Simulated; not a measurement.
## SiC (Moissanite 3C, F-43m): in-plane stress against strain, fitted and tested on a withheld row

System: SiC (Moissanite 3C, F-43m), 1 C and 1 Si in the cell. From the study “SiC (Moissanite 3C, F-43m): modes against biaxial strain in the (001) plane”.

Method: DFT LDA, scalar-relativistic, plane waves, PAW; PAW set soft_1. Settings shared by all rows: cutoff 420 eV. The PAW files were made for PBE; the program adapts parts of them to the functional of the run, but their partial waves stay those of PBE, an approximation that was not tested in this session. Only the zone centre was solved, so an instability at another wavevector cannot show here.

Stress is positive in compression; energies are extrapolated to zero smearing, and E0 is that at rest; the axis is the normal of the plane; the edges not held and the atoms are relaxed in each cell.

Results; the value marked ? is withheld:

```
strain (%)  in-plane stress (GPa)
        -4                  20.50
        -3                  14.83
        -2                   9.54
        -1                   4.61
         0                   0.00
         1                  -4.31
         2                  -8.33
         3                      ?
         4                 -15.61
```

Q: What in-plane stress should the row at strain = 3 % hold? Fit a suitable law to the other rows.

**Law.** Hooke's law makes the stress proportional to the strain at first, and higher-order elasticity bends the line, so a cubic is fitted; stress is positive in compression. In symbols, σ = c0 + c1 x + c2 x² + c3 x³, x in %, with in-plane stress in GPa.

**Fit.** Least squares on 8 rows gives c0 = -0.0039508, c1 = -4.4526, c2 = 0.15296 and c3 = -0.0038078.

```
strain (%)  computed      fit  computed − fit
        -4     20.50   20.498           0.002
        -3     14.83   14.833          -0.003
        -2      9.54    9.544          -0.004
        -1      4.61    4.605           0.005
         0      0.00   -0.004           0.004
         1     -4.31   -4.307          -0.003
         2     -8.33   -8.328          -0.002
         4    -15.61  -15.611           0.001
```

The slope at zero strain gives a biaxial modulus of −100 c1 = 445 GPa in the (001) plane.

**Prediction.** At strain = 3 % the law predicts -12.088 GPa. The computed value is -12.09 GPa, within one unit of its last digit of the prediction. The row lies between fitted rows, so this is an interpolation. The miss is of the size of the rounding of the printed values.

Wall times in the study that this comes from, which may hold more runs than are used here (LDA, SiC, 2 atoms, cutoff 420 eV), all on 4 threads of Arm Neoverse V2, shared host:

| run | k-mesh | runs | wall time |
| --- | --- | --- | --- |
| cell relaxation | 10×10×10 | 1 | 1.6 s |
| cell relaxation | 12×12×12 | 9 | 1.6 to 4.6 s each |
| DFPT phonons | 12×12×12 | 9 | 8.2 to 27 s each |

[Logs are printed without paths, hosts, clocks, repeated set-up lines and the standing remarks that a program may print on its own settings, such as how far it seeks lower states.]

[Hosts, paths, dates, database ids (printed as entryN), source tags and the programs' standing remarks are cut or masked in the printed files.]
